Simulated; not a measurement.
# Bands by layer and vacuum level of the (110) face of rock-salt TaC (16-atom slab), part 3 of 5

Aim: the bands that angle-resolved photoemission would see on the (110) face of rock-salt TaC (16-atom slab), and the vacuum level.

DFT, PBE, plane-wave PAW, default files, scalar-relativistic (the session's first sound run).

So far, work function, upper face (eV): step 3 (relaxation) 4.08.

## 4. Layer-resolved bands, DOS and potential (continued)

Shapes are the site's partial DOS without matrix elements, which overweights lines from ligand s bands. Emission peaks, by row:

```tsv
line	energy (eV)	height (%)
Ta L-beta5	-4.25	100
C K	-4.8	100
C K	-1.55	34.91
C K, E along x	-4.8	104.1
C K, E along x	-0.5	23.97
C K, E along y	-4.9	91.56
C K, E along y	-1.6	37.44
C K, E along z	-4.75	105.6
C K, E along z	-1.35	42.62
```

The spectra weight each projected shell by its atomic cross section (Dirac–Hartree–Slater) and angular factor, for unpolarised light with the analyser at 54.7° from the beam. Broadening, on top of any smearing of the DOS itself: a Gaussian of 0.1 eV and a Lorentzian of 0.2 eV plus 0.03 times the binding energy (full widths), Fermi edge at 300 K. Each atom is damped by exp[−depth/(λ cos θ)], θ = 45° from the normal, λ from the universal curve. The files freeze Ta 4f, so the spectra stop above those lines. Curves are cut 10 eV under the photon energy, above any shell that the free atom's threshold puts out of reach, or at the lower edge of the window: 11.2 eV at 21.2 eV, 16.4 eV at 60 eV, 16.4 eV at 1486.7 eV and 16.4 eV at 8047.8 eV. A star in tables and legends marks shells that hold the states left over by the projection (0.7 % of the filled ones), a stand-in for orbitals that the files don't project on. Dipole terms alone, which is rough above 3 keV; no background, satellites or final-state effects.

Share of each shell in the spectrum's area (%), by photon energy:

```tsv
shell	21.2 eV	60 eV	1486.7 eV	8047.8 eV
Ta 6s	0.0	0.2	2.3	8.5
Ta 5d	64.9	49.8	88.9	86.5
C 2s	1.3	15.6	7.9	3.8
C 2p	33.6	34.3	0.6	0.1
```

Cross sections used, in Mb an electron:

```tsv
shell	21.2 eV	60 eV	1486.7 eV	8047.8 eV
Ta 6s	0.025	0.013	2.3e-4	1.1e-5
Ta 5d	5.2	0.43	0.0012	1.6e-5
C 2s	0.58	0.38	3.1e-4	2.0e-6
C 2p	2.7	0.33	9.8e-6	1.2e-8
```

Regions along c: top from 15.7 to 22.1 Å, middle from 10.1 to 14.9 Å.

States with weight above 0.08 nearest the zero at X of the zone, within the window kept, -8.0 to 2.0 eV (levels that the program groups as degenerate share a row):

```tsv
E (eV)	weight, total	weight, top	weight, middle
-4.52	2.00	0.73	0.37
-4.40	2.00	0.50	0.67
-4.11	2.00	0.80	0.34
-3.34	2.00	0.44	0.88
-3.32	2.00	0.40	0.95
-1.75	2.00	0.70	0.44
-1.74	2.00	0.38	0.86
-0.17	2.00	0.54	0.73
0.67	2.00	0.91	0.11
1.38	2.00	0.68	0.48
```

States with weight above 0.08 nearest the zero at Y of the zone, within the window kept, -8.0 to 2.0 eV (levels that the program groups as degenerate share a row):

```tsv
E (eV)	weight, total	weight, top	weight, middle
-3.84	2.00	0.62	0.48
-3.46	2.00	0.86	0.21
-3.19	2.00	0.61	0.61
-2.17	2.00	0.45	0.84
-1.37	2.00	0.25	1.21
-1.15	2.00	0.96	0.04
-0.67	2.00	0.72	0.36
-0.27	2.00	0.61	0.64
1.01	2.00	0.41	0.79
1.20	2.00	0.93	0.11
```

States with weight above 0.08 nearest the zero at S of the zone, within the window kept, -8.0 to 2.0 eV (levels that the program groups as degenerate share a row):

```tsv
E (eV)	weight, total	weight, top	weight, middle
-5.02	2.00	0.23	1.12
-4.84	2.00	0.25	0.92
-4.78	2.00	0.62	0.43
-3.96	2.00	0.88	0.19
-3.59	2.00	0.90	0.12
-2.57	2.00	0.98	0.02
0.17	2.00	0.98	0.01
1.49	2.00	0.60	0.72
1.72	2.00	0.07	1.65
1.91	2.00	0.35	0.85
```

The largest force component on a free atom is 0.058 eV/Å, a little over the usual target of 0.03 eV/Å. The work function differs by 0.04 eV from that of the relaxation's coarser mesh, a measure of the mesh error. At the Fermi level the DOS is 5.65 states/eV a cell, and on the broadened curves Ta 5d holds 68 % of the total there.

## 5. With spin–orbit coupling

This step: DFT, PBE, plane-wave PAW, default files, with spin-orbit coupling.

Spin–orbit coupling splits and shifts levels of heavy atoms, so the bands are solved again with spinors.

File input.yaml:

```yaml
crystal:
  lattice:
    - [4.446, 0.0, 0.0]
    - [0.0, 3.1437967492, 0.0]
    - [0.0, 0.0, 25.003288622]
  atoms:
    - { symbol: Ta, position: [1.0, 0.0, 0.7144531739] }
    - { symbol: C, position: [0.5, 0.0, 0.7223106214] }
    - { symbol: C, position: [1.0, 0.5, 0.6591530576] }
    - { symbol: Ta, position: [0.5, 0.5, 0.6622041624] }
    - { symbol: C, position: [0.5, 0.0, 0.5946570684] }
    - { symbol: Ta, position: [1.0, 0.0, 0.5945778178] }
    - { symbol: C, position: [1.0, 0.5, 0.531433833] }
    - { symbol: Ta, position: [0.5, 0.5, 0.531433833] }
    - { symbol: C, position: [0.5, 0.0, 0.468566167] }
    - { symbol: Ta, position: [1.0, 0.0, 0.468566167] }
    - { symbol: C, position: [1.0, 0.5, 0.4053429316] }
    - { symbol: Ta, position: [0.5, 0.5, 0.4054221822] }
    - { symbol: C, position: [0.5, 0.0, 0.3408469424] }
    - { symbol: Ta, position: [1.0, 0.0, 0.3377958376] }
    - { symbol: C, position: [1.0, 0.5, 0.2776893786] }
    - { symbol: Ta, position: [0.5, 0.5, 0.2855468261] }
kpoints:
  mp_grid: { grid: [8, 12, 1] }
  band_path:
    path:
      - [0.5, 0.0, 0.0]
      - [0.0, 0.0, 0.0]
      - [0.0, 0.5, 0.0]
      - [0.5, 0.5, 0.0]
      - [0.5, 0.0, 0.0]
    npoints: 15
scf:
  occupations: { method: fermi_dirac, width: 0.05 }
  n_extra_bands: 26
hamiltonian:
  xc: pbe
  pseudopotentials: { kind: paw_fr }
output:
  forces: true
  write_potential: true
  volumetric_format: []
  fatbands: true
magnetization:
  noncollinear: true
  spin_orbit: true
```

The run is started by

```sh
$ dft run input.yaml --threads 4 --pin off --max-ram 14336MiB --backend cpu --events-out ev --progress --plain --runs-dir out
```

Numbers of over 12 decimals in the logs are rounded to 6 here.

The log of the run:

```text
[...]
non-collinear run that drives no moment, with spin-orbit: no starting moment large enough to seed its density (crystal.atoms[].spin), no starting occupations that ask for one, no magnetisation constraint and no magnetic field, so the semilocal B_xc is pinned to zero
Crystal: 16 atoms, lattice volume = 349.479 Å³
Basis set: ecut = 420 eV, 6843 PW (Γ), exchange–correlation on 60×48×360 points (8 copies of the dense FFT grid, shifted against one another)
Bands: 162, of which v1, the nominal top of the filled ones, is band 136 counted from 1 (135 counted from 0)
Symmetry: 8 space group operations + 8 with time reversal
[...]
k-points: 35 of 96
Projection manifold: j_resolved (fully-relativistic pseudo-atomic orbitals)
[...]
SCF iter   1: F=—  HF=-81667.976134 eV  |F-HF|=—  |Δ(HF+E_count)|=         —  Δρ=1.14e-1  dr2=7.66e1  dr2_m=0.00e0 (ungated)  ethr=3.10e-3  |M|=0.00e0 ∫|m|=0.00e0 μB  |m|>n=0.0e0 m-floor=0.0e0 τ_xc=0.0e0  β_m=1.00  ⟨swp⟩=7.6  Hψ=15810  notcnv=0  defer=170
[...]
spin=Noncollinear: LDOS preconditioning applied to the charge; magnetization (m_x, m_y, m_z) channels mix plain (no charge-response kernel on spin).
SCF iter   2: F=—  HF=-81671.653925 eV  |F-HF|=—  |Δ(HF+E_count)|=    3.68e0  Δρ=1.29e-1  dr2=1.87e2  dr2_m=0.00e0 (ungated)  ethr=3.10e-3  |M|=0.00e0 ∫|m|=0.00e0 μB  |m|>n=0.0e0 m-floor=0.0e0 τ_xc=0.0e0  β_m=0.64  ⟨swp⟩=7.5  Hψ=9812  notcnv=0  defer=440  recentre
[...]
SCF iter  11: F=-81649.798680 eV  HF=-81649.798680 eV  |F-HF|=8.37e-9  |Δ(HF+E_count)|=   1.36e-7  Δρ=2.44e-6  dr2=4.86e-8  dr2_m=0.00e0 (ungated)  ethr=7.35e-11  |M|=0.00e0 ∫|m|=0.00e0 μB  |m|>n=0.0e0 m-floor=0.0e0 τ_xc=0.0e0  ⟨swp⟩=26.6  Hψ=28343  notcnv=0
SCF 1 converged in 11 iterations: F = -81649.798680 eV  dr2 = 4.86e-8
[...]
SCF converged after 11 iterations
Magnetization: |M| = 0.0000 μB,  M = (+0.0000, +0.0000, +0.0000) μB
Absolute magnetization: 0.0000 μB (∫|m|)
  site 0: m = (+0.0000, +0.0000, +0.0000) μB, |m| = 0.0000 μB  (R = 0.86 Å)
  site 1: m = (+0.0000, +0.0000, +0.0000) μB, |m| = 0.0000 μB  (R = 0.90 Å)
  site 2: m = (+0.0000, +0.0000, +0.0000) μB, |m| = 0.0000 μB  (R = 0.86 Å)
  site 3: m = (+0.0000, +0.0000, +0.0000) μB, |m| = 0.0000 μB  (R = 0.90 Å)
  site 4: m = (+0.0000, +0.0000, +0.0000) μB, |m| = 0.0000 μB  (R = 0.92 Å)
  site 5: m = (+0.0000, +0.0000, +0.0000) μB, |m| = 0.0000 μB  (R = 0.92 Å)
  site 6: m = (+0.0000, +0.0000, +0.0000) μB, |m| = 0.0000 μB  (R = 0.92 Å)
  site 7: m = (+0.0000, +0.0000, +0.0000) μB, |m| = 0.0000 μB  (R = 0.92 Å)
  site 8: m = (+0.0000, +0.0000, +0.0000) μB, |m| = 0.0000 μB  (R = 0.92 Å)
  site 9: m = (+0.0000, +0.0000, +0.0000) μB, |m| = 0.0000 μB  (R = 0.92 Å)
  site 10: m = (+0.0000, +0.0000, +0.0000) μB, |m| = 0.0000 μB  (R = 0.92 Å)
  site 11: m = (+0.0000, +0.0000, +0.0000) μB, |m| = 0.0000 μB  (R = 0.92 Å)
  site 12: m = (+0.0000, +0.0000, +0.0000) μB, |m| = 0.0000 μB  (R = 0.86 Å)
  site 13: m = (+0.0000, +0.0000, +0.0000) μB, |m| = 0.0000 μB  (R = 0.90 Å)
  site 14: m = (+0.0000, +0.0000, +0.0000) μB, |m| = 0.0000 μB  (R = 0.90 Å)
  site 15: m = (+0.0000, +0.0000, +0.0000) μB, |m| = 0.0000 μB  (R = 0.86 Å)
Free energy (F): -81649.798680 eV
[...]
Internal energy: -81649.751355 eV  (E = F + TS)
E sigma→0 (E₀):  -81649.775017 eV
Entropy (-TS):   -0.047326 eV (-2.958 meV/atom)
Fermi energy:    7.991848 eV
[...]
--- Forces (eV/Å), atoms counted from 1 ---
  atom   1  Ta    -0.00000000     0.00000000     0.01927152
  atom   2  C      0.00000000     0.00000000    -0.01623260
  atom   3  C      0.00000000     0.00000000    -0.00270548
  atom   4  Ta     0.00000000     0.00000000    -0.05113612
  atom   5  C      0.00000000     0.00000000    -0.01463668
  atom   6  Ta     0.00000000     0.00000000     0.01326280
  atom   7  C      0.00000000     0.00000000     0.16630527
  atom   8  Ta     0.00000000     0.00000000     0.18712532
  atom   9  C      0.00000000     0.00000000    -0.16630527
  atom  10  Ta     0.00000000     0.00000000    -0.18712532
  atom  11  C      0.00000000     0.00000000     0.01463668
  atom  12  Ta     0.00000000    -0.00000000    -0.01326280
  atom  13  C      0.00000000     0.00000000     0.00270548
  atom  14  Ta     0.00000000     0.00000000     0.05113612
  atom  15  C      0.00000000     0.00000000     0.01623260
  atom  16  Ta    -0.00000000     0.00000000    -0.01927152
  max |Σ_I F_I| component: 2.78e-17 eV/Å
--- Band table (eV; the first three rows and the last of 35) ---
  k-point 0: bands = [... 132 lower, 7.3651, 7.3651, 7.5815, 7.5815, 7.6216, 7.6216, 7.7691, 7.7691, ... 22 higher]
  k-point 1: bands = [... 132 lower, 7.4129, 7.4129, 7.4324, 7.4324, 7.5809, 7.5809, 7.7138, 7.7138, ... 22 higher]
  k-point 2: bands = [... 132 lower, 7.3702, 7.3702, 7.3852, 7.3852, 7.5657, 7.5657, 7.6125, 7.6125, ... 22 higher]
  k-point 34: bands = [... 132 lower, 9.4736, 9.4736, 9.4736, 9.4736, 9.7077, 9.7077, 9.7077, 9.7077, ... 22 higher]
```

Run time: 17 min. Hardware: 4 threads of Arm Neoverse V1, shared host; peak memory 4.9 GiB; 69 min of CPU time.

This step gave:

* free energy: -81649.7987 eV
* energy at zero smearing: -81649.7750 eV
* smearing term TS: 0.04733 eV
* Fermi energy: 7.992 eV
* work function, upper face: 4.128 eV
* work function, lower face: 4.128 eV

The electronic bands at the labelled points (eV, zero at the Fermi level; # counts the bands kept):

```tsv
point	#27	#28	#33	#34	#35	#36	#37	#38
X	-1.64	-1.64	0.67	0.67	0.67	0.67	1.39	1.39
0.47 of the way	-1.31	-1.31	0.42	0.42	0.46	0.46	0.69	0.69
Γ	-0.93	-0.93	-0.37	-0.37	-0.22	-0.22	-0.12	-0.12
0.47 of the way	-0.94	-0.94	-0.45	-0.45	-0.19	-0.19	0.04	0.04
Y	-1.16	-1.16	-0.28	-0.28	-0.28	-0.28	1.00	1.00
0.47 of the way	-0.94	-0.94	0.09	0.09	0.10	0.10	1.10	1.10
S	0.15	0.15	1.72	1.72	1.72	1.72	1.89	1.89
0.47 of the way	-0.64	-0.64	1.10	1.10	1.15	1.15	1.54	1.54
X	-1.64	-1.64	0.67	0.67	0.67	0.67	1.39	1.39
```

Side by side:

```tsv
quantity	this run	base run	difference
work function, upper face (eV)	4.1277	4.1124	0.0153
work function, lower face (eV)	4.1277	4.1124	0.0153
```

Of the bands kept, 14 cross the Fermi level on this path (spinor bands, one electron each).

(Continued in part 4 of 5.)

[Logs are printed without paths, hosts, clocks, repeated set-up lines and the standing remarks that a program may print on its own settings, such as how far it seeks lower states.]

[Hosts, paths, dates, database ids (printed as entryN), source tags and the programs' standing remarks are cut or masked in the printed files.]

[Maps of the electrostatic potential energy from the program leave out the sawtooth potential of an applied field or a dipole correction, so their vacuum need not be flat; work functions include it.]
